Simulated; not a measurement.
**A low-energy model for SrMoO3 (Pm-3m): bands, U and J**

Wanted: the parameters of a Hubbard-Kanamori model for SrMoO3 (Pm-3m).

Main program and level: unnamed code; non-magnetic LDA, then constrained RPA, plane waves, PAW.

This is a report of a sequence of runs, with most program output left out.

## Step 1: Set-up

Symmetry: Pm-3m, No. 221, cubic system. Conventional cell: a = 3.976 Å, b = 3.976 Å, c = 3.976 Å, α = 90.00°, β = 90.00°, γ = 90.00°. Sr has 12 O at 2.81 Å nearest. Mo has 6 O at 1.99 Å nearest. O has 2 Mo at 1.99 Å and 4 Sr at 2.81 Å nearest. Farther neighbours and most contacts between anions are not listed.

 The program's search for lower electronic states was switched off, so nothing shows that the state found is the lowest. The default PAW set here is soft_2. Its files were made with PBE.

## Step 2: LDA bands and orbital weights

This step: DFT, LDA, plane waves, PAW.

input.yaml reads:

```yaml
crystal:
  lattice:
    - [0.0, -3.976, 0.0]
    - [0.0, 0.0, 3.976]
    - [-3.976, 0.0, 0.0]
  atoms:
    - { symbol: Sr, position: [0.0, 0.0, 0.0] }
    - { symbol: Mo, position: [0.5, 0.5, 0.5] }
    - { symbol: O, position: [0.5, 0.5, 0.0] }
    - { symbol: O, position: [0.5, 0.0, 0.5] }
    - { symbol: O, position: [0.0, 0.5, 0.5] }
kpoints:
  mp_grid: { grid: [8, 8, 8] }
  band_path:
    path:
      - [[0.0, 0.0, 0.0], [0.0, 0.5, 0.0], [0.5, 0.5, 0.0], [0.0, 0.0, 0.0], [0.5, 0.5, 0.5], [0.0, 0.5, 0.0]]
      - [[0.5, 0.5, 0.5], [0.5, 0.5, 0.0]]
    npoints: 10
hamiltonian:
  xc: lda
scf:
  occupations: { method: gaussian, width: 0.08 }
  n_extra_bands: 19
  max_iter: 150
  lower_state_search: "off"
output:
  eigenvalues: true
  fatbands: true
  write_density: true
  write_potential: true
  elf: true
  volumetric_format: npy
```

The run is started by

```bash
$ dft run input.yaml --threads 16 --pin off --max-ram 36864MiB --backend cpu --events-out ev --progress --plain --runs-dir out
```

Run time: 0.89 s. Hardware: 16 threads of Intel Xeon 6975P-C (Granite Rapids), shared host; peak memory 0.55 GiB.

Electronic bands along the path, in eV, zero at the Fermi level:

| point | band 18 | band 19 | band 20 | band 21 | band 22 | band 23 | band 24 | band 25 |
| --- | --- | --- | --- | --- | --- | --- | --- | --- |
| Γ | -3.88 | -3.88 | -3.88 | -1.98 | -1.98 | -1.98 | 1.79 | 1.79 |
| halfway | -4.92 | -4.08 | -4.08 | -1.88 | -0.52 | -0.52 | 1.80 | 2.82 |
| X | -5.26 | -4.17 | -4.17 | -1.78 | 0.71 | 0.71 | 1.81 | 3.81 |
| halfway | -4.89 | -4.69 | -4.00 | -0.42 | 0.72 | 0.93 | 2.74 | 4.32 |
| M | -4.91 | -4.89 | -3.45 | 0.74 | 0.74 | 1.49 | 2.95 | 4.48 |
| halfway | -4.78 | -4.54 | -4.11 | -0.58 | -0.37 | 0.02 | 2.58 | 3.55 |
| Γ | -3.88 | -3.88 | -3.88 | -1.98 | -1.98 | -1.98 | 1.79 | 1.79 |
| halfway | -4.32 | -4.32 | -3.98 | 0.10 | 0.18 | 0.18 | 4.00 | 4.12 |
| R | -3.37 | -3.37 | -3.37 | 1.79 | 1.79 | 1.79 | 3.41 | 3.41 |
| halfway | -4.32 | -4.15 | -3.89 | 0.28 | 1.02 | 1.07 | 4.39 | 4.44 |
| X | -5.26 | -4.17 | -4.17 | -1.78 | 0.71 | 0.71 | 1.81 | 3.81 |
| jump to R | -3.37 | -3.37 | -3.37 | 1.79 | 1.79 | 1.79 | 3.41 | 3.41 |
| halfway | -4.02 | -4.02 | -3.41 | 1.15 | 1.15 | 1.65 | 3.70 | 4.57 |
| M | -4.91 | -4.89 | -3.45 | 0.74 | 0.74 | 1.49 | 2.95 | 4.48 |

Of the projections kept (Mo 4d, O 2p), the largest for each band there; the rest of the weight can lie on other orbitals:

| point | band 18 | band 19 | band 20 | band 21 | band 22 | band 23 | band 24 | band 25 |
| --- | --- | --- | --- | --- | --- | --- | --- | --- |
| Γ | O 2p 0.98 | O 2p 0.98 | O 2p 0.98 | Mo 4d 0.98 | Mo 4d 0.98 | Mo 4d 0.98 | Mo 4d 0.70 | Mo 4d 0.70 |
| X | O 2p 0.93 | O 2p 0.97 | O 2p 0.97 | Mo 4d 1.00 | Mo 4d 0.67 | Mo 4d 0.67 | Mo 4d 0.77 | O 2p 0.07 |
| M | O 2p 0.95 | O 2p 0.95 | O 2p 0.99 | Mo 4d 0.68 | Mo 4d 0.68 | Mo 4d 0.59 | Mo 4d 0.63 | O 2p 0.10 |
| Γ | O 2p 0.98 | O 2p 0.98 | O 2p 0.98 | Mo 4d 0.98 | Mo 4d 0.98 | Mo 4d 0.98 | Mo 4d 0.70 | Mo 4d 0.70 |
| R | O 2p 0.99 | O 2p 0.99 | O 2p 0.99 | Mo 4d 0.61 | Mo 4d 0.61 | Mo 4d 0.61 | - | - |
| X | O 2p 0.93 | O 2p 0.97 | O 2p 0.97 | Mo 4d 1.00 | Mo 4d 0.67 | Mo 4d 0.67 | Mo 4d 0.77 | O 2p 0.07 |

ELF in the ac plane at fractional y = 0.500, with atoms of Mo and O within 0.2 Å of it. It is the smooth field of the valence electrons, not physical close to the nuclei.

Ten even steps from '_' (0.02) to '@' (0.80), each cell a mean:
```
____..==%%@@%%**%%@@##--____
______::**@@@@@@@@%%++..____
==::....::==++++++==::....--
%%##==....::----::::..::++##
@@@@##::::**######++::==%%@@
##@@@@--==%%%%##%%##::++@@%%
--##@@====%%**==####--++@@**
**%%@@--==%%%%**%%##--++@@%%
@@@@%%----##%%%%%%**::==@@@@
@@%%++::..--======::..::**%%
++==....::----==--::....::==
..____..++%%@@@@@@##==..__..
______==%%@@%%##@@@@##::____
____..++@@@@**--##@@%%==____
```
Columns run along a (4.0 Å), rows up along c (4.0 Å). Atoms in or near the plane, at fractional coordinates: Mo at (0.50, 0.50), O at (0.50, 0.00), O at (0.00, 0.50).

Electrostatic potential energy in the ac plane at fractional y = 0.500, with atoms of Mo and O within 0.2 Å of it. With pseudopotentials it is smooth inside the atoms' cores, unlike the true potential.

Ten even steps from '_' (-65 eV) to '@' (15 eV), each cell a mean:
```
@@@@@@@@@@**==--==##@@@@@@@@
@@@@@@@@@@%%**++**@@@@@@@@@@
@@@@@@@@@@@@%%%%%%@@@@@@@@@@
@@@@@@@@@@%%****##%%@@@@@@@@
##%%@@@@##++--::--**%%@@@@##
--++##%%**::______--##%%**==
::--**%%++..______::**%%++--
--==##%%**::______--**%%**==
**##@@@@##==::..::++%%@@%%**
@@@@@@@@%%##**++**##@@@@@@@@
@@@@@@@@@@@@%%%%%%@@@@@@@@@@
@@@@@@@@@@@@##**##@@@@@@@@@@
@@@@@@@@@@##==--++%%@@@@@@@@
@@@@@@@@@@**--::--##@@@@@@@@
```
Columns run along a (4.0 Å; values clipped at the 3rd and 97th percentile), rows up along c (4.0 Å). Atoms in or near the plane, at fractional coordinates: Mo at (0.50, 0.50), O at (0.50, 0.00), O at (0.00, 0.50).

## Step 3: Constrained RPA: Mo t2g, bands v1 to c2, 4×4×4 mesh, medium accuracy

Constrained RPA screens the interaction with every transition except those inside the target bands, which a later many-body model would treat itself.

This step: constrained RPA on LDA, plane waves, PAW.

input.yaml, the sections that differ from step 2:

```yaml
kpoints:
  mp_grid: { grid: [8, 8, 8] }
output:
  crpa:
    kmesh: [4, 4, 4]
    target_bands: [v1, c2]
    projections: [{ species: Mo, l: d, shell: 4, orbitals: [dxz, dyz, dxy] }]
  local_orbitals:
    kmesh: [8, 8, 8]
    orbitals: [{ species: Mo, l: d, shell: 4, orbitals: [dxz, dyz, dxy] }]
    window: { bands: [v1, c2] }
    seedname: lo
# crystal, hamiltonian, scf: as in step 2
```

Wall time 6.5 s (16 threads); peak memory 0.82 GiB; 68 s of CPU time.

Numbers from this step:

- U: 2.985 eV
- U prime (inter-orbital): 2.377 eV
- J: 0.2913 eV
- bare V: 11.63 eV
- bare J: 0.4057 eV
- stated bound on U: 0.003573 eV
- U over bare V: 0.2567
- electrons in the window: 2.000
- head of the constrained inverse dielectric matrix: 0.1939
- least eigenvalue of the projection's overlap: 0.5944
- target functions: 3
- bands in the sums: 46
- r.m.s. miss of the model bands: 0.001095 eV
- width of the target bands: 3.771 eV
- weight of the projected orbitals in the window: 0.7208

On the Mo t2g shell, screening brings the on-site interaction from 11.6 eV down to U = 2.99 eV.

Kanamori averages over each shell's functions. Crpa shells, by row:

| site | element | shell | orbitals | U (eV) | U' (eV) | J (eV) | bare V (eV) | bare V' (eV) | bare J (eV) | bound on U (eV) |
| --- | --- | --- | --- | --- | --- | --- | --- | --- | --- | --- |
| 2 | Mo | 4D | 3 | 2.985 | 2.377 | 0.2913 | 11.63 | 10.73 | 0.4057 | 0.003573 |

Density-density elements U_iijj, eV. U matrix, by row:

| orbital | Mo2 dxz | Mo2 dyz | Mo2 dxy |
| --- | --- | --- | --- |
| Mo2 dxz | 2.985 | 2.377 | 2.377 |
| Mo2 dyz | 2.377 | 2.985 | 2.377 |
| Mo2 dxy | 2.377 | 2.377 | 2.985 |

Exchange elements U_ijji, eV. J matrix, by row:

| orbital | Mo2 dxz | Mo2 dyz | Mo2 dxy |
| --- | --- | --- | --- |
| Mo2 dxz | - | 0.291 | 0.291 |
| Mo2 dyz | 0.291 | - | 0.291 |
| Mo2 dxy | 0.291 | 0.291 | - |

Projected local orbitals of the target window. The electronic bands at the labelled points (eV, zero at the Fermi level; # counts the bands kept):

| point | #1 | #2 | #3 |
| --- | --- | --- | --- |
| Γ | -1.98 | -1.98 | -1.98 |
| halfway | -1.88 | -0.52 | -0.52 |
| X | -1.78 | 0.71 | 0.71 |
| halfway | -0.42 | 0.72 | 0.93 |
| M | 0.74 | 0.74 | 1.49 |
| halfway | -0.58 | -0.37 | 0.02 |
| Γ | -1.98 | -1.98 | -1.98 |
| halfway | 0.10 | 0.18 | 0.18 |
| R | 1.79 | 1.79 | 1.79 |
| halfway | 0.28 | 1.02 | 1.07 |
| X | -1.78 | 0.71 | 0.71 |
| jump to R | 1.79 | 1.79 | 1.79 |
| halfway | 1.15 | 1.15 | 1.65 |
| M | 0.74 | 0.74 | 1.49 |

The same for Kohn-Sham, solved directly:

| point | #1 | #2 | #3 |
| --- | --- | --- | --- |
| Γ | -1.98 | -1.98 | -1.98 |
| X | -1.78 | 0.71 | 0.71 |
| M | 0.74 | 0.74 | 1.49 |
| Γ | -1.98 | -1.98 | -1.98 |
| R | 1.79 | 1.79 | 1.79 |
| X | -1.78 | 0.71 | 0.71 |
| R | 1.79 | 1.79 | 1.79 |
| M | 0.74 | 0.74 | 1.49 |

Onsite levels, by row:

| orbital | level less Fermi level (eV) |
| --- | --- |
| Mo2 dxz | 0.2555 |
| Mo2 dyz | 0.2555 |
| Mo2 dxy | 0.2555 |

Largest distinct elements between sites. Hoppings, by row:

| from | to | cell | distance (Å) | t (eV) |
| --- | --- | --- | --- | --- |
| Mo2 dxy | Mo2 dxy | 1 0 0 | 3.976 | -0.4055 |
| Mo2 dxz | Mo2 dxz | 0 -1 -1 | 5.623 | -0.1029 |
| Mo2 dyz | Mo2 dyz | 0 0 -1 | 3.976 | -0.0441 |
| Mo2 dxy | Mo2 dxy | 0 0 2 | 7.952 | 0.0199 |
| Mo2 dxy | Mo2 dxy | -2 0 -1 | 8.891 | -0.0136 |
| Mo2 dyz | Mo2 dxy | 0 -1 1 | 5.623 | 0.0113 |
| Mo2 dyz | Mo2 dyz | 2 -2 0 | 11.25 | -0.0072 |
| Mo2 dxy | Mo2 dxy | -1 -1 1 | 6.887 | -0.0061 |
| Mo2 dxy | Mo2 dyz | -1 -1 1 | 6.887 | 0.0054 |
| Mo2 dxy | Mo2 dxy | 0 -1 -1 | 5.623 | 0.0047 |
| Mo2 dyz | Mo2 dyz | 0 2 1 | 8.891 | 0.0038 |
| Mo2 dxz | Mo2 dxz | 0 -3 0 | 11.93 | -0.003 |

## Step 4: Constrained RPA: Mo t2g + anion p, bands v10 to c2, 4×4×4 mesh, medium accuracy

input.yaml, the sections that differ from step 3:

```yaml
output:
  crpa:
    kmesh: [4, 4, 4]
    target_bands: [v10, c2]
    projections:
      - { species: Mo, l: d, shell: 4, orbitals: [dxz, dyz, dxy] }
      - { species: O, l: p, shell: 2 }
  local_orbitals:
    kmesh: [8, 8, 8]
    orbitals:
      - { species: Mo, l: d, shell: 4, orbitals: [dxz, dyz, dxy] }
      - { species: O, l: p, shell: 2 }
    window: { bands: [v10, c2] }
    seedname: lo
# crystal, kpoints, hamiltonian, scf: as in step 3
```

Elapsed: 26 s, on 16 threads; peak memory 1.1 GiB; 4.6 min of CPU time.

Numbers from this step:

| Item | Value |
| --- | --- |
| U | 4.966 eV |
| U prime (inter-orbital) | 4.082 eV |
| J | 0.4515 eV |
| bare V | 14.37 eV |
| bare J | 0.6071 eV |
| stated bound on U | 0.006759 eV |
| U over bare V | 0.3454 |
| electrons in the window | 20.00 |
| head of the constrained inverse dielectric matrix | 0.2435 |
| least eigenvalue of the projection's overlap | 0.5762 |
| target functions | 12 |
| bands in the sums | 46 |
| r.m.s. miss of the model bands | 4.33e-4 eV |
| width of the target bands | 10.25 eV |
| weight of the projected orbitals in the window | 0.9497 |

On the Mo t2g shell, screening brings the on-site interaction from 14.4 eV down to U = 4.97 eV.

Kanamori averages over each shell's functions. Crpa shells, by row:

| site | element | shell | orbitals | U (eV) | U' (eV) | J (eV) | bare V (eV) | bare V' (eV) | bare J (eV) | bound on U (eV) |
| --- | --- | --- | --- | --- | --- | --- | --- | --- | --- | --- |
| 2 | Mo | 4D | 3 | 4.966 | 4.082 | 0.4515 | 14.37 | 13.2 | 0.6071 | 0.006759 |
| 3 | O | 2P | 3 | 6.031 | 4.669 | 0.6247 | 18.01 | 16.21 | 0.8207 | 0.01127 |
| 4 | O | 2P | 3 | 6.031 | 4.669 | 0.6247 | 18.01 | 16.21 | 0.8207 | 0.01127 |
| 5 | O | 2P | 3 | 6.031 | 4.669 | 0.6247 | 18.01 | 16.21 | 0.8207 | 0.01127 |

Projected local orbitals of the target window. Electronic bands along the path, in eV, zero at the Fermi level; # counts the bands kept:

| point | #7 | #8 | #9 | #10 | #11 | #12 |
| --- | --- | --- | --- | --- | --- | --- |
| Γ | -3.88 | -3.88 | -3.88 | -1.98 | -1.98 | -1.98 |
| halfway | -4.92 | -4.08 | -4.08 | -1.88 | -0.52 | -0.52 |
| X | -5.26 | -4.17 | -4.17 | -1.78 | 0.71 | 0.71 |
| halfway | -4.89 | -4.69 | -4.00 | -0.42 | 0.72 | 0.93 |
| M | -4.91 | -4.89 | -3.45 | 0.74 | 0.74 | 1.49 |
| halfway | -4.78 | -4.54 | -4.11 | -0.58 | -0.37 | 0.02 |
| Γ | -3.88 | -3.88 | -3.88 | -1.98 | -1.98 | -1.98 |
| halfway | -4.32 | -4.32 | -3.98 | 0.10 | 0.18 | 0.18 |
| R | -3.37 | -3.37 | -3.37 | 1.79 | 1.79 | 1.79 |
| halfway | -4.32 | -4.15 | -3.89 | 0.28 | 1.02 | 1.07 |
| X | -5.26 | -4.17 | -4.17 | -1.78 | 0.71 | 0.71 |
| jump to R | -3.37 | -3.37 | -3.37 | 1.79 | 1.79 | 1.79 |
| halfway | -4.02 | -4.02 | -3.41 | 1.15 | 1.15 | 1.65 |
| M | -4.91 | -4.89 | -3.45 | 0.74 | 0.74 | 1.49 |

The same for Kohn-Sham, solved directly:

| point | #7 | #8 | #9 | #10 | #11 | #12 |
| --- | --- | --- | --- | --- | --- | --- |
| Γ | -3.88 | -3.88 | -3.88 | -1.98 | -1.98 | -1.98 |
| X | -5.26 | -4.17 | -4.17 | -1.78 | 0.71 | 0.71 |
| M | -4.91 | -4.89 | -3.45 | 0.74 | 0.74 | 1.49 |
| Γ | -3.88 | -3.88 | -3.88 | -1.98 | -1.98 | -1.98 |
| R | -3.37 | -3.37 | -3.37 | 1.79 | 1.79 | 1.79 |
| X | -5.26 | -4.17 | -4.17 | -1.78 | 0.71 | 0.71 |
| R | -3.37 | -3.37 | -3.37 | 1.79 | 1.79 | 1.79 |
| M | -4.91 | -4.89 | -3.45 | 0.74 | 0.74 | 1.49 |

Onsite levels, by row:

| orbital | level less Fermi level (eV) |
| --- | --- |
| Mo2 dxz | -1.615 |
| Mo2 dyz | -1.615 |
| Mo2 dxy | -1.615 |
| O3 pz | -4.588 |
| O3 px | -6.702 |
| O3 py | -4.588 |
| O4 pz | -6.702 |
| O4 px | -4.588 |
| O4 py | -4.588 |
| O5 pz | -4.588 |
| O5 px | -4.588 |
| O5 py | -6.702 |

Largest distinct elements between sites. Hoppings, by row:

| from | to | cell | distance (Å) | t (eV) |
| --- | --- | --- | --- | --- |
| Mo2 dyz | O4 py | 0 1 0 | 1.988 | -1.552 |
| O5 py | O5 py | -1 0 0 | 3.976 | 0.8596 |
| O4 py | O4 py | 0 -1 0 | 3.976 | -0.2635 |
| O5 py | O4 py | -1 0 0 | 2.811 | 0.1841 |
| O5 px | O3 py | 0 0 0 | 2.811 | -0.1707 |
| O4 py | O3 py | 0 0 1 | 2.811 | -0.0707 |
| O3 py | O3 py | -1 -1 0 | 5.623 | 0.0606 |
| Mo2 dxy | Mo2 dxy | -1 0 0 | 3.976 | -0.0533 |
| O4 pz | O3 px | 0 -1 0 | 2.811 | 0.0519 |
| O5 py | O5 py | -2 0 0 | 7.952 | 0.0518 |
| O3 py | O3 pz | -1 1 0 | 5.623 | 0.0513 |
| O5 px | O5 px | 0 0 -1 | 3.976 | 0.0443 |

## Step 5: The windows together

Times are wall times on 16 threads of Intel Xeon 6975P-C (Granite Rapids), shared host, good to a factor of about two.

| target | bands | functions | width (eV) | bare V (eV) | U (eV) | U′ (eV) | J (eV) | U/V | time |
| --- | --- | --- | --- | --- | --- | --- | --- | --- | --- |
| Mo t2g | v1–c2 | 3 | 3.77 | 11.63 | 2.99 | 2.38 | 0.29 | 0.26 | 6.5 s |
| Mo t2g + anion p | v10–c2 | 12 | 10.25 | 14.37 | 4.97 | 4.08 | 0.45 | 0.35 | 26 s |

## Step 6: Beside a published calculation

Published values for Mo t2g (constrained RPA on LDA, LAPW basis, projected t2g orbitals; Vaugier, Jiang, Biermann, Phys. Rev. B 86, 165105 (2012), Table III, arXiv:1206.3533):

| quantity | here (eV) | published (eV) | difference (%) |
| --- | --- | --- | --- |
| U | 2.99 | 3 | +0 |
| J | 0.29 | 0.31 | −6 |
| bare V | 11.63 | 11.6 | +0 |

## Step 7: Outcome

| Quantity | Value |
| --- | --- |
| Mo t2g | U 2.99 eV, U′ 2.38 eV, J 0.29 eV, bare V 11.6 eV |
| Mo t2g + anion p | U 4.97 eV, U′ 4.08 eV, J 0.45 eV, bare V 14.4 eV |
| method | constrained RPA on non-magnetic LDA, 4×4×4 mesh, static; search for lower states off |

For Mo t2g, screening cuts the on-site interaction from 11.63 eV to 2.99 eV (26 %), while J goes only from 0.41 eV to 0.29 eV: the monopole is screened far more than the multipoles. U − 2J differs from U′ by +0.03 eV, so the Kanamori relation holds well. U is 0.79 times the width of the target bands. With the window Mo t2g + anion p U becomes 4.97 eV and the bare V 14.37 eV, so U/V goes from 0.26 to 0.35. The published U of 3 eV, itself a calculation in another basis and with its own orbitals, lies +0.01 eV from this one. The parent state is non-magnetic and the interaction static (zero frequency); U depends on the window and the orbitals, so it belongs to this model alone. The bands cross the Fermi level under this constraint, which need not be the crystal's state: magnetic order, correlation or a lattice distortion may open a gap. A window that holds the anion p bands defines a model with explicit ligands; its U belongs to that model and is not the U of DFT+U.

[Paths, hosts, dates, memory and timing lines, banners, echoed tables and standing remarks are left out of the program output.]

[Logs are printed without paths, hosts, clocks, repeated set-up lines and the standing remarks that a program may print on its own settings, such as how far it seeks lower states.]

[Runs of the session that timed out or met a known fault of the program may be left out.]

[Hosts, paths, dates, database ids (printed as entryN), source tags and the programs' standing remarks are cut or masked in the printed files.]
